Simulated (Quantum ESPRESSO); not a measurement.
# Band extrema and thermoelectric coefficients of MgO (Periclase)

How do electrons and holes move in MgO (Periclase)? Find the band edges, their curvature and the transport coefficients against doping.

Method: DFT PBEsol, scalar-relativistic, plane waves, PseudoDojo norm-conserving pseudopotentials, in Quantum ESPRESSO 7.5.

The experiments to compare with:

For MgO, rocksalt (bulk crystal), “Electronic structure of alkaline earth and post-transition metal oxides” (2009, arxiv:0908.1581) quotes earlier work: band gap (literature experimental gap) 7.83 eV [Literature value based on experiment; other listed experimental values range from 7.7 to …].

The database entry behind the starting cell differs from later determinations by our own check (about 0.1 % long), so it need not match the best structure at ambient conditions.

## 1. The structure

It takes space group Fm-3m (No. 225, cubic). The conventional cell has a = 4.217 Å, b = 4.217 Å, c = 4.217 Å, α = 90.00°, β = 90.00°, γ = 90.00°. Nearest to Mg lie 6 O at 2.11 Å. Nearest to O lie 6 Mg at 2.11 Å. Farther neighbours and most contacts between anions are not listed.

## 2. A first look on a coarse mesh

A cheap first run: it tells metal from semiconductor and sets the mesh and the occupations of what follows.

The input, probe.in:

```
&CONTROL
  calculation = 'scf'
  prefix      = 'x'
  outdir      = './tmp'
  pseudo_dir  = './pseudo'
  tprnfor     = .true.
  tstress     = .true.
  verbosity   = 'high'
/
&SYSTEM
  ibrav       = 0
  nat         = 2
  ntyp        = 2
  ecutwfc     = 84.0
  occupations = 'smearing'
  smearing    = 'gaussian'
  degauss     = 0.01
/
&ELECTRONS
  conv_thr         = 1.0d-07
  mixing_beta      = 0.7
  electron_maxstep = 100
/
ATOMIC_SPECIES
 Mg     24.3050  Mg.upf
 O      15.9990  O.upf
CELL_PARAMETERS angstrom
     0.000000000    2.108500000    2.108500000
     2.108500000    0.000000000    2.108500000
     2.108500000    2.108500000    0.000000000
ATOMIC_POSITIONS crystal
 Mg     0.000000000   0.000000000   0.000000000
 O      0.500000000   0.500000000   0.500000000
K_POINTS automatic
 8 8 8 0 0 0
```

Run with:

```
$ OMP_NUM_THREADS=1 mpirun -n 8 pw.x -nk 8 -in probe.in > probe.out
```

The log of the run:

```text
Program PWSCF v.7.5

     This program is part of the open-source Quantum ESPRESSO suite
     for quantum simulation of materials; please cite
         "P. Giannozzi et al., J. Phys.:Condens. Matter 21 395502 (2009);
         "P. Giannozzi et al., J. Phys.:Condens. Matter 29 465901 (2017);
         "P. Giannozzi et al., J. Chem. Phys. 152 154105 (2020);
     in publications or presentations arising from this work. More details at

     Message from routine setup:
     using ibrav=0 with symmetry is DISCOURAGED, use correct ibrav instead

     G-vector sticks info
     --------------------
     sticks:   dense  smooth     PW     G-vecs:    dense   smooth      PW
     Sum         745     745    223                13323    13323    2229

     Using Slab Decomposition

     bravais-lattice index     =            0
     lattice parameter (alat)  =       5.6349  a.u.
     unit-cell volume          =     126.5166 (a.u.)^3
     number of atoms/cell      =            2
     number of atomic types    =            2
     number of electrons       =        16.00
     number of Kohn-Sham states=           12
     kinetic-energy cutoff     =      84.0000  Ry
     charge density cutoff     =     336.0000  Ry
     scf convergence threshold =      1.0E-07
     mixing beta               =       0.7000
     number of iterations used =            8  plain     mixing
     Exchange-correlation= PBESOL
                           (   1   4  10   8   0   0   0)

     celldm(1)=   5.634916  celldm(2)=   0.000000  celldm(3)=   0.000000
     celldm(4)=   0.000000  celldm(5)=   0.000000  celldm(6)=   0.000000

     crystal axes: (cart. coord. in units of alat)
               a(1) = (   0.000000   0.707107   0.707107 )
               a(2) = (   0.707107   0.000000   0.707107 )
               a(3) = (   0.707107   0.707107   0.000000 )

     reciprocal axes: (cart. coord. in units 2 pi/alat)
               b(1) = ( -0.707107  0.707107  0.707107 )
               b(2) = (  0.707107 -0.707107  0.707107 )
               b(3) = (  0.707107  0.707107 -0.707107 )

     PseudoPot. # 1 for Mg read from file:
     ./pseudo/Mg.upf
     Pseudo is Norm-conserving, Zval = 10.0
     Using radial grid of 1510 points,  4 beta functions with:
                l(1) =   0
                l(2) =   0
                l(3) =   1
                l(4) =   1

     PseudoPot. # 2 for O  read from file:
     ./pseudo/O.upf
     Pseudo is Norm-conserving + core correction, Zval =  6.0
     Using radial grid of  936 points,  5 beta functions with:
                l(1) =   0
                l(2) =   0
                l(3) =   1
                l(4) =   1
                l(5) =   2

     atomic species   valence    mass     pseudopotential
     Mg               10.00    24.30500     Mg( 1.00)
     O                 6.00    15.99900     O ( 1.00)

     48 Sym. Ops., with inversion, found

                                    s                        frac. trans.

      isym =  1     identity

 cryst.   s( 1) = (     1          0          0      )
                  (     0          1          0      )
                  (     0          0          1      )

 cart.    s( 1) = (  1.0000000 -0.0000000  0.0000000 )
                  ( -0.0000000  1.0000000  0.0000000 )
                  ( -0.0000000  0.0000000  1.0000000 )

      isym =  2     180 deg rotation - cart. axis [0,0,1]

 cryst.   s( 2) = (     0          1         -1      )
                  (     1          0         -1      )
                  (     0          0         -1      )

 cart.    s( 2) = ( -1.0000000  0.0000000  0.0000000 )
                  (  0.0000000 -1.0000000  0.0000000 )
                  (  0.0000000 -0.0000000  1.0000000 )

      isym =  3     180 deg rotation - cart. axis [0,1,0]

 cryst.   s( 3) = (     0         -1          1      )
                  (     0         -1          0      )
                  (     1         -1          0      )

 cart.    s( 3) = ( -1.0000000 -0.0000000 -0.0000000 )
                  (  0.0000000  1.0000000 -0.0000000 )
                  (  0.0000000  0.0000000 -1.0000000 )

      isym =  4     180 deg rotation - cart. axis [1,0,0]

 cryst.   s( 4) = (    -1          0          0      )
                  (    -1          0          1      )
                  (    -1          1          0      )

 cart.    s( 4) = (  1.0000000  0.0000000 -0.0000000 )
                  ( -0.0000000 -1.0000000 -0.0000000 )
                  ( -0.0000000 -0.0000000 -1.0000000 )

      isym =  5     180 deg rotation - cart. axis [1,1,0]

 cryst.   s( 5) = (    -1          0          1      )
[...]
cart.    s( 5) = ( -0.0000000  1.0000000 -0.0000000 )
[...]
isym =  6     180 deg rotation - cart. axis [1,-1,0]

 cryst.   s( 6) = (     0         -1          0      )
[...]
cart.    s( 6) = (  0.0000000 -1.0000000 -0.0000000 )
[...]
isym =  7      90 deg rotation - cart. axis [0,0,-1]

 cryst.   s( 7) = (     0          1          0      )
[...]
cart.    s( 7) = (  0.0000000  1.0000000  0.0000000 )
[...]
isym =  8      90 deg rotation - cart. axis [0,0,1]

 cryst.   s( 8) = (     1          0         -1      )
[...]
cart.    s( 8) = ( -0.0000000 -1.0000000  0.0000000 )
[...]
isym =  9     180 deg rotation - cart. axis [1,0,1]

 cryst.   s( 9) = (    -1          1          0      )
[...]
cart.    s( 9) = (  0.0000000  0.0000000  1.0000000 )
[...]
isym = 10     180 deg rotation - cart. axis [-1,0,1]

 cryst.   s(10) = (     0          0         -1      )
[...]
cart.    s(10) = ( -0.0000000  0.0000000 -1.0000000 )
[...]
isym = 11      90 deg rotation - cart. axis [0,1,0]

 cryst.   s(11) = (     0          0          1      )
[...]
cart.    s(11) = ( -0.0000000 -0.0000000  1.0000000 )
[...]
isym = 12      90 deg rotation - cart. axis [0,-1,0]

 cryst.   s(12) = (     1         -1          0      )
[...]
cart.    s(12) = (  0.0000000 -0.0000000 -1.0000000 )
[...]
isym = 13     180 deg rotation - cart. axis [0,1,1]

 cryst.   s(13) = (     1          0          0      )
[...]
cart.    s(13) = ( -1.0000000  0.0000000 -0.0000000 )
[...]
isym = 14     180 deg rotation - cart. axis [0,1,-1]

 cryst.   s(14) = (    -1          0          0      )
[...]
occupation numbers
[...]
k =-0.1768-0.3536 0.3536 (  1643 PWs)   bands (ev):

[...]
occupation numbers
[...]
k =-0.0884-0.2652 0.2652 (  1642 PWs)   bands (ev):

[...]
occupation numbers
[...]
k = 0.0000-0.1768 0.1768 (  1622 PWs)   bands (ev):

[...]
occupation numbers
[...]
k = 0.3536 0.0000 0.0000 (  1636 PWs)   bands (ev):

[...]
occupation numbers
[...]
k = 0.4419 0.0884-0.0884 (  1647 PWs)   bands (ev):

[...]
occupation numbers
[...]
k =-0.1768-0.5303 0.5303 (  1643 PWs)   bands (ev):

[...]
occupation numbers
[...]
k =-0.0884-0.4419 0.4419 (  1646 PWs)   bands (ev):

[...]
occupation numbers
[...]
k = 0.0000-0.3536 0.3536 (  1634 PWs)   bands (ev):

[...]
k = 0.5303-0.0000 0.0000 (  1652 PWs)   bands (ev):

[...]
k =-0.0884-0.6187 0.6187 (  1648 PWs)   bands (ev):

[...]
k = 0.0000-0.5303 0.5303 (  1638 PWs)   bands (ev):

[...]
k =-0.7071 0.0000 0.0000 (  1660 PWs)   bands (ev):

[...]
k = 0.3536 0.1768 0.0000 (  1648 PWs)   bands (ev):

[...]
occupation numbers
[...]
k =-0.2652-0.4419 0.6187 (  1636 PWs)   bands (ev):

[...]
occupation numbers
[...]
k =-0.1768-0.3536 0.5303 (  1644 PWs)   bands (ev):

[...]
occupation numbers
[...]
k =-0.1768-0.5303 0.7071 (  1654 PWs)   bands (ev):

[...]
occupation numbers
[...]
k =-0.0884-0.4419 0.6187 (  1643 PWs)   bands (ev):

   -64.0410 -31.0564 -31.0371 -31.0191  -7.6477   4.3780   5.4021   6.5175
    18.3564  19.4869  20.2678  24.3583

     occupation numbers
     1.0000   1.0000   1.0000   1.0000   1.0000   1.0000   1.0000   1.0000
     0.0000   0.0000   0.0000   0.0000

          k = 0.0000-0.3536 0.5303 (  1643 PWs)   bands (ev):

   -64.0414 -31.0539 -31.0404 -31.0143  -7.6900   4.4978   5.1916   6.7127
    18.4988  19.4769  20.5012  24.4056

     occupation numbers
     1.0000   1.0000   1.0000   1.0000   1.0000   1.0000   1.0000   1.0000
     0.0000   0.0000   0.0000   0.0000

          k =-0.7071 0.1768-0.0000 (  1648 PWs)   bands (ev):

   -64.0406 -31.0616 -31.0300 -31.0246  -7.6247   4.1044   5.9918   6.3269
    17.7865  18.6369  20.4801  25.0726

     occupation numbers
     1.0000   1.0000   1.0000   1.0000   1.0000   1.0000   1.0000   1.0000
     0.0000   0.0000   0.0000   0.0000

          k =-0.7071 0.3536 0.0000 (  1628 PWs)   bands (ev):

   -64.0406 -31.0458 -31.0458 -31.0256  -7.5924   4.9329   4.9329   6.1199
    19.4003  19.4003  19.9473  23.2689

     occupation numbers
     1.0000   1.0000   1.0000   1.0000   1.0000   1.0000   1.0000   1.0000
     0.0000   0.0000   0.0000   0.0000

     the Fermi energy is    10.5173 ev

!    total energy              =    -151.82418594 Ry
     estimated scf accuracy    <       0.00000003 Ry
     smearing contrib. (-TS)   =      -0.00000000 Ry
     internal energy E=F+TS    =    -151.82418594 Ry

     The total energy is F=E-TS. E is the sum of the following terms:
     one-electron contribution =     -74.49467992 Ry
     hartree contribution      =      41.41005873 Ry
     xc contribution           =     -24.08383024 Ry
     ewald contribution        =     -94.65573450 Ry

     convergence has been achieved in   7 iterations

     Forces acting on atoms (cartesian axes, Ry/au):

     atom    1 type  1   force =    -0.00000000   -0.00000000    0.00000000
     atom    2 type  2   force =     0.00000000   -0.00000000   -0.00000000
     The non-local contrib.  to forces
     atom    1 type  1   force =    -0.00000000    0.00000000    0.00000000
     atom    2 type  2   force =     0.00000000    0.00000000    0.00000000
     The ionic contribution  to forces
     atom    1 type  1   force =    -0.00000000   -0.00000000   -0.00000000
     atom    2 type  2   force =    -0.00000000    0.00000000   -0.00000000
     The local contribution  to forces
     atom    1 type  1   force =     0.00000000    0.00000000    0.00000000
     atom    2 type  2   force =     0.00000000    0.00000000    0.00000000
     The core correction contribution to forces
     atom    1 type  1   force =     0.00000000    0.00000000    0.00000000
     atom    2 type  2   force =     0.00000000    0.00000000   -0.00000000
     The Hubbard contrib.    to forces
     atom    1 type  1   force =     0.00000000    0.00000000    0.00000000
     atom    2 type  2   force =     0.00000000    0.00000000    0.00000000
     The SCF correction term to forces
     atom    1 type  1   force =     0.00000000    0.00000000   -0.00000000
     atom    2 type  2   force =    -0.00000000   -0.00000000    0.00000000

     Total force =     0.000000     Total SCF correction =     0.000000

     Computing stress (Cartesian axis) and pressure

          total   stress  (Ry/bohr**3)                   (kbar)     P=       -4.19
  -0.00002849  -0.00000000  -0.00000000           -4.19       -0.00       -0.00
  -0.00000000  -0.00002849  -0.00000000           -0.00       -4.19       -0.00
  -0.00000000  -0.00000000  -0.00002849           -0.00       -0.00       -4.19

     kinetic stress (kbar)  70064.00      0.00     -0.00
                                0.00  70064.00      0.00
                               -0.00      0.00  70064.00

     local   stress (kbar)  -7257.60     -0.00      0.00
                               -0.00  -7257.60     -0.00
                                0.00     -0.00  -7257.60

     nonloc. stress (kbar) -33472.49      0.00     -0.00
                                0.00 -33472.49      0.00
                                0.00      0.00 -33472.49

     hartree stress (kbar)  16049.62      0.00      0.00
                                0.00  16049.62      0.00
                                0.00      0.00  16049.62

     exc-cor stress (kbar)  -7129.21      0.00     -0.00
                                0.00  -7129.21     -0.00
                               -0.00     -0.00  -7129.21

     corecor stress (kbar)  -1572.04     -0.00     -0.00
                               -0.00  -1572.04     -0.00
                               -0.00     -0.00  -1572.04

     ewald   stress (kbar) -36686.47      0.00      0.00
                                0.00 -36686.47      0.00
                                0.00      0.00 -36686.47

     hubbard stress (kbar)      0.00      0.00      0.00
                                0.00      0.00      0.00
                                0.00      0.00      0.00

     DFT-D   stress (kbar)      0.00      0.00      0.00
[...]
XDM     stress (kbar)      0.00      0.00      0.00
[...]
dft-nl  stress (kbar)      0.00      0.00      0.00
                                0.00      0.00      0.00
                                0.00      0.00      0.00

     TS-vdW  stress (kbar)      0.00      0.00      0.00
                                0.00      0.00      0.00
                                0.00      0.00      0.00

     MDB     stress (kbar)      0.00      0.00      0.00
                                0.00      0.00      0.00
                                0.00      0.00      0.00

     3D-RISM stress (kbar)      0.00      0.00      0.00
                                0.00      0.00      0.00
                                0.00      0.00      0.00

     Writing all to output data dir ./tmp/x.save/ :
     XML data file, charge density, pseudopotentials, collected wavefunctions

   JOB DONE.
```

Run time: 1.7 s. Hardware: 8 MPI ranks of Arm Neoverse V2, shared host; peak memory 0.08 GiB; 13 s of CPU time.

Numbers from this step:

```yaml
free_energy: -2065.6733 eV
energy_per_atom: -1032.8366 eV
volume_per_atom: 9.374 Å³
pressure: -0.4190 GPa
gap_on_the_ground_state_mesh: 4.630 eV
```

The cell starts near rest (-0.4 GPa), and the mesh shows a gap of 4.63 eV.

[end of part 1 of 4]

[Launcher and loader lines and one remark on files are left out of these logs.]

[Logs are printed without paths, hosts, clocks, repeated set-up lines and the standing remarks that a program may print on its own settings, such as how far it seeks lower states.]

[Hosts, paths, dates, database ids (printed as entryN), source tags and the programs' standing remarks are cut or masked in the printed files.]
